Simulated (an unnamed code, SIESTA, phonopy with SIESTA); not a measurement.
# LiH (Fm-3m): phonons from several programs

Aim: the phonons of LiH (Fm-3m) from the forces of several programs and bases.

Calculated with the unnamed code; DFT PBE, scalar-relativistic, plane waves, PAW (first level).

The database entry behind the starting cell differs from later determinations by our own check (the deuteride, about 0.2 % short), so it need not match the best structure at ambient conditions.

### 1. Starting point

Symmetry: Fm-3m, No. 225, cubic system. The conventional cell has a = 4.074 Å, b = 4.074 Å, c = 4.074 Å, α = 90.00°, β = 90.00°, γ = 90.00°. Li has 6 H at 2.04 Å nearest. Nearest to H lie 6 Li at 2.04 Å. Farther neighbours are not listed.

### 2. A first look

A cheap run with smearing and empty bands tells whether the crystal has a gap, which sets the smearing width and the k meshes later on.

The input, input.yaml:

```yaml
crystal:
  lattice:
    - [-2.03675, 0.0, 2.03675]
    - [0.0, 2.03675, 2.03675]
    - [-2.03675, 2.03675, 0.0]
  atoms:
    - { symbol: Li, position: [0.0, 0.0, 0.0] }
    - { symbol: H, position: [0.5, 0.5, 0.5] }
kpoints:
  mp_grid: { grid: [8, 8, 8] }
hamiltonian:
  xc: pbe
scf:
  occupations: { method: gaussian, width: 0.1 }
output:
  forces: true
  stress: true
  eigenvalues: true
```

The run is started by

```sh
$ dft run input.yaml --threads 4 --pin off --max-ram 9216MiB --backend cpu --events-out ev --progress --plain --runs-dir out
```

Numbers of over 12 decimals in the logs are rounded to 6 here.

The program printed:

```text
Engine: dft, x86_64-unknown-linux-gnu
Pseudopotentials: kind: paw
Pseudopotential: Li, paw, valence charge 3, recommended cutoff 420 eV (normal), Li.paw
Pseudopotential: H, paw, valence charge 1, recommended cutoff 420 eV (normal), H.paw
Functional definition: PBE
  parameter kappa = 0.804
  parameter beta = 0.066725
  exchange = pbe_x(kappa = kappa, mu = beta*pi^2/3)
  correlation = pbe_c(beta = beta)
Crystal: 2 atoms, lattice volume = 16.898 Å³
Basis set: ecut = 420 eV, 331 PW (Γ), exchange–correlation on 40×40×40 points (8 copies of the dense FFT grid, shifted against one another)
Bands: 6, of which v1, the nominal top of the filled ones, is band 2 counted from 1 (1 counted from 0)
Symmetry: 48 space group operations
Space group: Fm-3m (ITA 225), of the structure as read, at distance tolerance 2.6e-5 Å
k-points: 29 of 512
Non-local potential: Li, projectors of the file, l = 0: 3, l = 1: 2, l = 2: 1
[...]
E_vpaw       = -13.360891  (= ΣTr[D̂ρ^β])
  E_aug_tail   = -0.001031  (compensation charges beyond the density's cutoff)
  E_ewald      = -92.592916
  E_smearing   = -0.000000  (= −TS)
  E_closure    = -0.000000  (closes the sum)
  Σ components = -221.387351   (vs F -221.387351, Δ=0.00e0)
--- Forces (eV/Å), atoms counted from 1 ---
  atom   1  Li     0.00000000     0.00000000     0.00000000
  atom   2  H     -0.00000000    -0.00000000    -0.00000000
  max |Σ_I F_I| component: 1.07e-30 eV/Å
--- Stress (GPa, compression-positive) ---
       -1.650570       0.000000      -0.000000
        0.000000      -1.650570      -0.000000
        0.000000      -0.000000      -1.650570
  P = ⅓ Tr σ = -1.6506 GPa (-16.506 kbar)
--- Band table (eV; the first three rows and the last of 29) ---
  k-point 0: bands = ["-43.8335", "-4.7738", "15.9632", "17.8813", "17.8813", "17.8813"]
  k-point 1: bands = ["-43.8279", "-4.5024", "13.9140", "16.5412", "17.3567", "17.3567"]
  k-point 2: bands = ["-43.8143", "-3.7244", "9.9438", "15.0837", "16.6897", "16.6897"]
  k-point 28: bands = ["-43.7831", "0.2804", "5.7172", "5.7172", "11.8821", "17.6003"]
[key lines of the parts left out:]
SCF converged after 6 iterations
Free energy (F): -221.387351 eV
Fermi energy:    1.994481 eV
```

Run time: 0.29 s. Hardware: 4 threads of Intel Xeon Platinum 8259CL at 2.50GHz (Skylake/Cascade Lake), shared host; peak memory 0.3 GiB; 0.61 s of CPU time.

Worked out from the results:

- pressure: -1.651 GPa
- gap on the k-mesh: 3.019 eV
- volume per atom: 8.449 Å³

A gap of 3.0 eV opens on this mesh, so the crystal is taken as an insulator; the start stands at -1.7 GPa.

### 3. Relaxation

Harmonic phonons need atoms free of forces, and the cell at zero pressure is wanted, so the reference level first brings cell and atoms to rest.

input.yaml, the sections that differ from step 2:

```yaml
scf:
  occupations: { method: gaussian, width: 0.02 }
output:
  forces: true
  stress: true
  eigenvalues: true
  write_density: true
  write_potential: true
  elf: true
  volumetric_format: npy
relax:
  adjacent_minimum: "off"
  f_tol: 0.005
  max_steps: 80
  cell: { stress_tol: 0.05 }
# crystal, kpoints, hamiltonian: as in step 2
```

The program printed:

```text
[...]
Crystal: 2 atoms, lattice volume = 16.898 Å³
Basis set: ecut = 420 eV, 331 PW (Γ), exchange–correlation on 40×40×40 points (8 copies of the dense FFT grid, shifted against one another)
Bands: 6, of which v1, the nominal top of the filled ones, is band 2 counted from 1 (1 counted from 0)
Symmetry: 48 space group operations
[...]
k-points: 29 of 512
[...]
SCF iter   1: F=—  HF=-221.387307 eV  |F-HF|=—  |Δ(HF+E_count)|=         —  Δρ=9.08e-4  dr2=6.82e-5  ethr=1.77e-3  ⟨swp⟩=5.2  Hψ=1422  notcnv=0
[...]
SCF iter   6: F=-221.387351 eV  HF=-221.387351 eV  |F-HF|=1.08e-12  |Δ(HF+E_count)|=  7.62e-11  Δρ=1.30e-7  dr2=3.05e-12  ethr=3.62e-12  ⟨swp⟩=2.9  Hψ=576  notcnv=0
SCF 1 converged in 6 iterations: F = -221.387351 eV  dr2 = 3.05e-12
[...]
relax step   1: F+E_penalty+E_count = -221.38735057 eV  Δ(F+E_penalty+E_count) = +0.000e0 eV  max|allowed force component| = 1.520e-30 eV/Å  Δτ_max = 0.0000 Å  P = -1.651 GPa  Ω = 16.898 Å³  (6 SCF iters, accepted)
[...]
relax step   2: F+E_penalty+E_count = -221.39180035 eV  Δ(F+E_penalty+E_count) = -4.450e-3 eV  max|allowed force component| = 2.475e-31 eV/Å  Δτ_max = 0.0000 Å  P = -0.418 GPa  Ω = 16.282 Å³  energy of the carried Pulay correction = +4.072e-4 eV  (4 SCF iters, dr2 threshold 2.00e-7 eV, accepted)
[...]
relax step   4: F+E_penalty+E_count = -221.39166629 eV  Δ(F+E_penalty+E_count) = +5.163e-4 eV  max|allowed force component| = 3.051e-31 eV/Å  Δτ_max = 0.0000 Å  P = +0.009 GPa  Ω = 16.083 Å³  stress off target by 9.19e-3 GPa  SCF on the basis re-selected at this cell (its energy is not comparable with the rows above)  (4 SCF iters)
basis re-selected at this cell: Δ(F+E_penalty+E_count) = +5.163e-4 eV, ΔP = -0.014 GPa vs the last step (what re-selecting the basis moved, of the pressure what is left beyond the Pulay correction that the steps carried, after the strain that the cell walked since its last selection, with what the two solves' SCF thresholds leave and, on support functions, any second-order correction that the steps lacked; it is no m [...]
SCF converged after 4 iterations
Free energy (F): -221.391666 eV
[...]
Internal energy: -221.391666 eV  (E = F + TS)
E sigma→0 (E₀):  -221.391666 eV
Fermi energy:    2.234879 eV
[...]
--- Stress (GPa, compression-positive) ---
        0.009189       0.000000       0.000000
        0.000000       0.009189       0.000000
       -0.000000       0.000000       0.009189
  P = ⅓ Tr σ = 0.0092 GPa (0.092 kbar)
--- Band table (eV; the first three rows and the last of 29) ---
[...]
--- Relaxed structure (3 steps of the walk, 3 accepted, 1 SCFs on fresh bases) ---
  F+E_penalty+E_count = -221.39166629 eV   max|allowed force component| = 3.051e-31 eV/Å   (the final SCF, on the basis selected at the relaxed cell)
  cell:  # Å, volume = 16.0830 Å³
    - [-2.003451, 0, 2.003451]
    - [0, 2.003451, 2.003451]
    - [-2.003451, 2.003451, 0]
  atoms:
    - { symbol: Li, position: [0, 0, 0] }
    - { symbol: H, position: [0.5, 0.5, 0.5] }
```

Wall time 0.86 s (4 threads); peak memory 0.34 GiB.

The steps of the relaxation:

```tsv
step	energy less that of the first step (eV)	largest force component (eV/Å)	pressure (GPa)	volume (Å³)
1	0.0000	0.0000	-1.65	16.90
2	-0.0044	0.0000	-0.42	16.28
3	-0.0048	0.0000	0.02	16.08
4*	-0.0043	0.0000	0.01	16.08
```

Relaxation steps marked * repeat the geometry before them on a plane-wave basis chosen anew for their cell, so energy and pressure can jump there.

Forces are held to the 48 operations that the run works with; a distortion that breaks them can't arise in this run.

```tsv
conventional cell, symmetrised	before	after	change
a (Å)	4.074	4.007	-1.6 %
b (Å)	4.074	4.007	-1.6 %
c (Å)	4.074	4.007	-1.6 %
volume (Å³/atom)	8.45	8.04	-4.8 %
```

The relaxed structure:

```
Li H
1.0
    -2.00345    0.00000    2.00345
     0.00000    2.00345    2.00345
    -2.00345    2.00345    0.00000
Li H
1 1
Direct
  0.00000 0.00000 0.00000
  0.50000 0.50000 0.50000
```

Worked out from the results:

| Item | Value |
| --- | --- |
| pressure | 0.009189 GPa |
| gap on the k-mesh | 2.984 eV |
| volume per atom | 8.041 Å³ |

### 4. Tight relaxation

Linear response wants forces and stress near zero, so the relaxation is tightened. Mesh or smearing change with it, which can move the cell a little.

The input, input.yaml:

```yaml
crystal:
  lattice:
    - [-2.0034511109, 0.0, 2.0034511109]
    - [0.0, 2.0034511109, 2.0034511109]
    - [-2.0034511109, 2.0034511109, 0.0]
  atoms:
    - { symbol: Li, position: [0.0, 0.0, 0.0] }
    - { symbol: H, position: [0.5, 0.5, 0.5] }
kpoints:
  mp_grid: { grid: [8, 8, 8] }
hamiltonian:
  xc: pbe
scf:
  occupations: { method: fixed }
output:
  forces: true
  stress: true
  eigenvalues: true
relax:
  adjacent_minimum: "off"
  f_tol: 0.001
  max_steps: 60
  cell: { stress_tol: 0.01 }
```

The program printed:

```text
[...]
Crystal: 2 atoms, lattice volume = 16.083 Å³
Basis set: ecut = 420 eV, 331 PW (Γ), exchange–correlation on 40×40×40 points (8 copies of the dense FFT grid, shifted against one another)
Bands: 6, of which v1, the nominal top of the filled ones, is band 2 counted from 1 (1 counted from 0)
Symmetry: 48 space group operations
[...]
k-points: 29 of 512
[...]
SCF iter   1: F=—  HF=-221.391613 eV  |F-HF|=—  |Δ(HF+E_count)|=         —  Δρ=9.38e-4  dr2=6.55e-5  ethr=1.77e-3  ⟨swp⟩=3.5  Hψ=1213  notcnv=0  defer=47
[...]
SCF iter   6: F=-221.391666 eV  HF=-221.391666 eV  |F-HF|=1.99e-13  |Δ(HF+E_count)|=  2.96e-11  Δρ=7.29e-8  dr2=8.60e-13  ethr=1.00e-12  ⟨swp⟩=3.6  Hψ=897  notcnv=0
SCF 1 converged in 6 iterations: F = -221.391666 eV  dr2 = 8.60e-13
[...]
relax step   1: F+E_penalty+E_count = -221.39166629 eV  Δ(F+E_penalty+E_count) = +0.000e0 eV  max|allowed force component| = 3.123e-30 eV/Å  Δτ_max = 0.0000 Å  P = +0.009 GPa  Ω = 16.083 Å³  (6 SCF iters, dr2 threshold 1.00e-7 eV, accepted)
[...]
SCF 2 converged in 6 iterations: F = -221.391666 eV  dr2 = 6.18e-13
relax step   2: F+E_penalty+E_count = -221.39166629 eV  Δ(F+E_penalty+E_count) = +8.527e-14 eV  max|allowed force component| = 3.451e-30 eV/Å  Δτ_max = 0.0000 Å  P = +0.009 GPa  Ω = 16.083 Å³  stress off target by 9.19e-3 GPa  SCF on the basis re-selected at this cell (its energy is not comparable with the rows above)  (6 SCF iters)
[...]
SCF converged after 6 iterations
Free energy (F): -221.391666 eV
[...]
Internal energy: -221.391666 eV  (E = F + TS)
E sigma→0 (E₀):  -221.391666 eV
Fermi energy:    0.742791 eV
[...]
--- Stress (GPa, compression-positive) ---
        0.009186      -0.000000       0.000000
        0.000000       0.009186       0.000000
       -0.000000      -0.000000       0.009186
  P = ⅓ Tr σ = 0.0092 GPa (0.092 kbar)
--- Band table (eV; the first three rows and the last of 29) ---
[...]
--- Relaxed structure (1 steps of the walk, 1 accepted, 1 SCFs on fresh bases) ---
[...]
cell:  # Å, volume = 16.0830 Å³
    - [-2.0034511109, 0.0, 2.0034511109]
    - [0.0, 2.0034511109, 2.0034511109]
    - [-2.0034511109, 2.0034511109, 0.0]
  atoms:
    - { symbol: Li, position: [0.0, 0.0, 0.0] }
    - { symbol: H, position: [0.500000, 0.500000, 0.500000] }
```

It took 0.5 s on 4 threads; peak memory 0.32 GiB.

Little changed from the start: no atom moved by 0.005 Å and no cell edge by 0.1 %.

Numbers from this step:

```
pressure : 0.009186 GPa
```

The pressure is down to 0.009 GPa, small enough for phonons.

### 5. Linear response in the unnamed code

Linear response needs no supercell and no finite shift, so it serves as the reference. The field response is left out, so that neither side holds an LO-TO term.

input.yaml, the sections that differ from step 4:

```yaml
output:
  eigenvalues: true
phonons:
  method: dfpt
  qmesh: [2, 2, 2]
  temperatures: { t_max: 1000, t_step: 50 }
  qpath:
    path:
      - [[0.0, 0.0, 0.0], [0.0, 0.5, 0.5], [0.0, 0.625, 0.375]]
      - [[-0.375, 0.375, 0.0], [0.0, 0.0, 0.0], [0.0, 0.5, 0.0], [-0.25, 0.5, 0.25], [0.0, 0.5, 0.5]]
    npoints: 12
  dielectric: false
# crystal, kpoints, hamiltonian, scf: as in step 4
# relax: removed
```

The program printed:

```text
[...]
Crystal: 2 atoms, lattice volume = 16.083 Å³
Basis set: ecut = 420 eV, 331 PW (Γ), exchange–correlation on 40×40×40 points (8 copies of the dense FFT grid, shifted against one another)
Bands: 6, of which v1, the nominal top of the filled ones, is band 2 counted from 1 (1 counted from 0)
Symmetry: 48 space group operations
k-points: 29 of 512
[...]
SCF iter   1: F=—  HF=-221.391604 eV  |F-HF|=—  |Δ(HF+E_count)|=         —  Δρ=9.38e-4  dr2=6.56e-5  ethr=1.77e-3  ⟨swp⟩=3.5  Hψ=1213  notcnv=0  defer=47
[...]
SCF iter   6: F=-221.391666 eV  HF=-221.391666 eV  |F-HF|=1.42e-13  |Δ(HF+E_count)|=  2.17e-11  Δρ=7.41e-8  dr2=8.99e-13  ethr=1.00e-12  ⟨swp⟩=5.0  Hψ=783  notcnv=0
SCF 1 converged in 6 iterations: F = -221.391666 eV  dr2 = 8.99e-13
[...]
NSCF: frozen V_eff on 29 k-points
[...]
DFPT response loops at q = (0, 0, 0) (fractional): preconditioner auto → none (the input reference at scf.mixing.eps_inf says where Resta's filter doesn't serve); β = 0.50; Broyden in place of MSR1
[...]
SCF converged after 6 iterations
Free energy (F): -221.391666 eV
[...]
Internal energy: -221.391666 eV  (E = F + TS)
E sigma→0 (E₀):  -221.391666 eV
Fermi energy:    0.742789 eV
[...]
--- Band table (eV; the first three rows and the last of 29) ---
[...]
--- Phonons (Γ-DFPT): 2 representative perturbations + reference (Σ response iterations 7) ---
  ASR residual: 2.056e-5 → 0.000e0 eV/Å²; symmetrization residual: 1.757e-7 eV/Å²
  ASR residual per site (eV/Å²): 7.43e-6 2.06e-5
  Γ frequencies (cm⁻¹): 0.00 0.00 0.00 584.57 584.57 584.57
--- Phonons (arbitrary-q DFPT): 3 irreducible q on the 2×2×2 mesh ---
  q = [0.0000, 0.0000, 0.0000] (star 1, of the zone-centre solve; hermiticity 3.18e-7, symmetrization 2.11e-13): 0.00 0.00 0.00 584.57 584.57 584.57
  q = [0.0000, 0.0000, -0.5000] (star 4, 2 solved perturbations on 150 of 512 k-point pairs; hermiticity 3.54e-9, symmetrization 1.77e-9): 272.15 272.15 520.67 769.87 769.87 1066.11
  q = [0.0000, -0.5000, -0.5000] (star 3, 4 solved perturbations in 308 linear systems a pass and spin channel, the states on 95 of 512 k-point pairs; hermiticity 9.61e-8, symmetrization 6.12e-10): 313.61 313.61 413.58 820.39 820.39 1033.68
  sum rule: each row above includes the acoustic sum rule's correction from the zone centre's row sums; it moved no ω² by more than (2.35 cm⁻¹)²
  mesh force constants: q→R imaginary residual 9.27e-18; ASR residual 2.056e-5 → 0.000e0 eV/Å²; symmetrization residual 2.220e-15 eV/Å²
  interpolated dispersion: 74 rows × 6 modes
  density of states and harmonic sums: on the 26×26×26 q-mesh, interpolated from the force constants of a 2×2×2 supercell (no non-analytic term)
  largest difference from the sums on the solved wave vectors: F 3.41e-2 eV, S 6.64e-5 and C_V 3.21e-5 eV/K
  zero-point energy: 0.219480 eV/cell   skipped modes (ω ≤ 0): 3   left out of the sums: 2.84e-5 of the cell's modes: C_V's classical limit lies that fraction below 3 k_B per atom; for a crystal, a wire or a layer, F and S can be off by more, and a phonons.interpolated_qmesh denser along its periods is the remedy for the sampling
```

Run time: 2.1 s. Hardware: 4 threads; peak memory 0.41 GiB.

Worked out from the results:

```yaml
sum_rule_residual_before_enforcement: 2.06e-5 eV/Å²
lowest_frequency_on_the_path: 0 cm⁻¹
share_of_modes_beyond_3i_cm_minus1_on_the_dense_interpolated_mesh: 0
highest_optical_zone_centre_mode_no_lo_to_term: 584.6 cm⁻¹
lowest_optical_zone_centre_mode: 584.6 cm⁻¹
lowest_mode_on_the_q_mesh_acoustic_ones_at_the_zone_centre_apart: 272.1 cm⁻¹
```

Frequencies (cm⁻¹) at each irreducible wavevector; negative means imaginary. Frequencies by wavevector:

```tsv
q (fractions)	star	mode 1	mode 2	mode 3	mode 4	mode 5	mode 6
0 0 0	1	0	0	0	584.6	584.6	584.6
0 0 -0.5	4	272.1	272.1	520.7	769.9	769.9	1066
0 -0.5 -0.5	3	313.6	313.6	413.6	820.4	820.4	1034
```

No LO-TO term; unit eigenvectors of the mass-weighted matrix. The modes at Γ (shares of kinetic energy by element, %):

```tsv
mode	frequency (cm⁻¹)	symmetry	Li %	H %
1	0.0	T1u	87	13
2	0.0	T1u	87	13
3	0.0	T1u	87	13
4	584.6	T1u	13	87
5	584.6	T1u	13	87
6	584.6	T1u	13	87
```

Displacements in mode 6 (584.6 cm⁻¹), the largest set to 1:
```
Li1  0.00 -0.15 -0.07
H2   0.00  1.00  0.50
```

The lowest mode on the 2×2×2 mesh, acoustic ones at Γ apart, lies at 272 cm⁻¹.

### 6. Displaced cells, SIESTA PBE DZP

Moving one atom of a 2×2×2 supercell by 0.02 Å and reading all forces gives a row of force constants; symmetry keeps the number of cells small. Strictly confined atomic orbitals (DZP) keep the basis small; forces then carry an error of the basis and a ripple from the real-space grid.

This step: DFT PBE, numerical atomic orbitals (DZP), PseudoDojo norm-conserving pseudopotentials converted to PSML (SIESTA 5.4.2).

The input, forces.py:

```python
import os
import numpy as np
from ase.io import read, write
from ase.units import Rydberg
from ase.calculators.siesta import Siesta
from ase.calculators.siesta.parameters import Species
from glob import glob

def calculator(label):
    return Siesta(label='siesta', directory=label, command='mpirun -n 4 siesta < PREFIX.fdf > PREFIX.out', xc='PBE', basis_set='DZP',
                  energy_shift=0.002 * Rydberg, mesh_cutoff=800 * Rydberg, spin='non-polarized', pseudo_path=os.path.abspath('pseudo'), symlink_pseudos=True,
                  species=[Species(symbol=e, basis_set='DZP', pseudopotential=e + '.psml') for e in ['Li', 'H']],
                  fdf_arguments={'kgrid.MonkhorstPack': ['4 0 0 0.0', '0 4 0 0.0', '0 0 4 0.0'], 'SCF.DM.Tolerance': 1e-6, 'MaxSCFIterations': 200, 'SCF.MustConverge': True,
                                 'ElectronicTemperature': '0.01 eV', 'SCF.Mixer.Weight': 0.2, 'SCF.Mixer.History': 8, 'Diag.ParallelOverK': True, 'PAO.Polarization.NonPerturbative': True,
                                 'Grid.CellSampling': ['0.5 0.5 0.0', '0.5 0.0 0.5', '0.0 0.5 0.5']})

forces = []
for name in sorted(glob('POSCAR-*')):
    atoms = read(name, format='vasp')
    atoms.calc = calculator(name.replace('POSCAR', 'disp'))
    forces.append(atoms.get_forces())
    print(name, 'energy', round(atoms.get_potential_energy(), 6), 'eV  largest force', round(float(abs(forces[-1]).max()), 5), 'eV/A', flush=True)
np.save('forces.npy', np.array(forces))
```

The input, POSCAR:

```
Li H 
 1.0000000000000000
    -2.0034511108999999    0.0000000000000000    2.0034511108999999
     0.0000000000000000    2.0034511108999999    2.0034511108999999
    -2.0034511108999999    2.0034511108999999    0.0000000000000000
 Li  H  
   1   1
Direct
 -0.0000000000000000  0.0000000000000000 -0.0000000000000000
  0.4999999999999999  0.4999999999999999  0.4999999999999999
```

The input, displace.py:

```python
import phonopy
from phonopy.interface.calculator import read_crystal_structure, write_supercells_with_displacements

cell, info = read_crystal_structure('POSCAR', interface_mode='vasp')
ph = phonopy.Phonopy(cell, supercell_matrix=[2, 2, 2], primitive_matrix='P')
ph.generate_displacements(distance=0.02)
write_supercells_with_displacements('vasp', ph.supercell, ph.supercells_with_displacements)
ph.save('phonopy_disp.yaml')
print(len(ph.supercells_with_displacements), 'displaced supercells of', len(ph.supercell), 'atoms')
```

The run is started by

```sh
$ python displace.py
$ python forces.py
```

The program printed:

```text
POSCAR-001 energy -1701.121583 eV  largest force 0.0468 eV/A
POSCAR-002 energy -1701.121683 eV  largest force 0.03978 eV/A
```

Worked out from the results:

| Property | Result |
| --- | --- |
| net force left over, by displaced cell | 4.00e-5, 3.00e-5 eV/Å |

The largest force components lie between 0.040 and 0.047 eV/Å.

(Part 1 of 2 ends here.)

[Host names and launcher messages were left out of these logs when they were recorded.]

[Logs are printed without paths, hosts, clocks, repeated set-up lines and the standing remarks that a program may print on its own settings, such as how far it seeks lower states.]

[Hosts, paths, dates, database ids (printed as entryN), source tags and the programs' standing remarks are cut or masked in the printed files.]
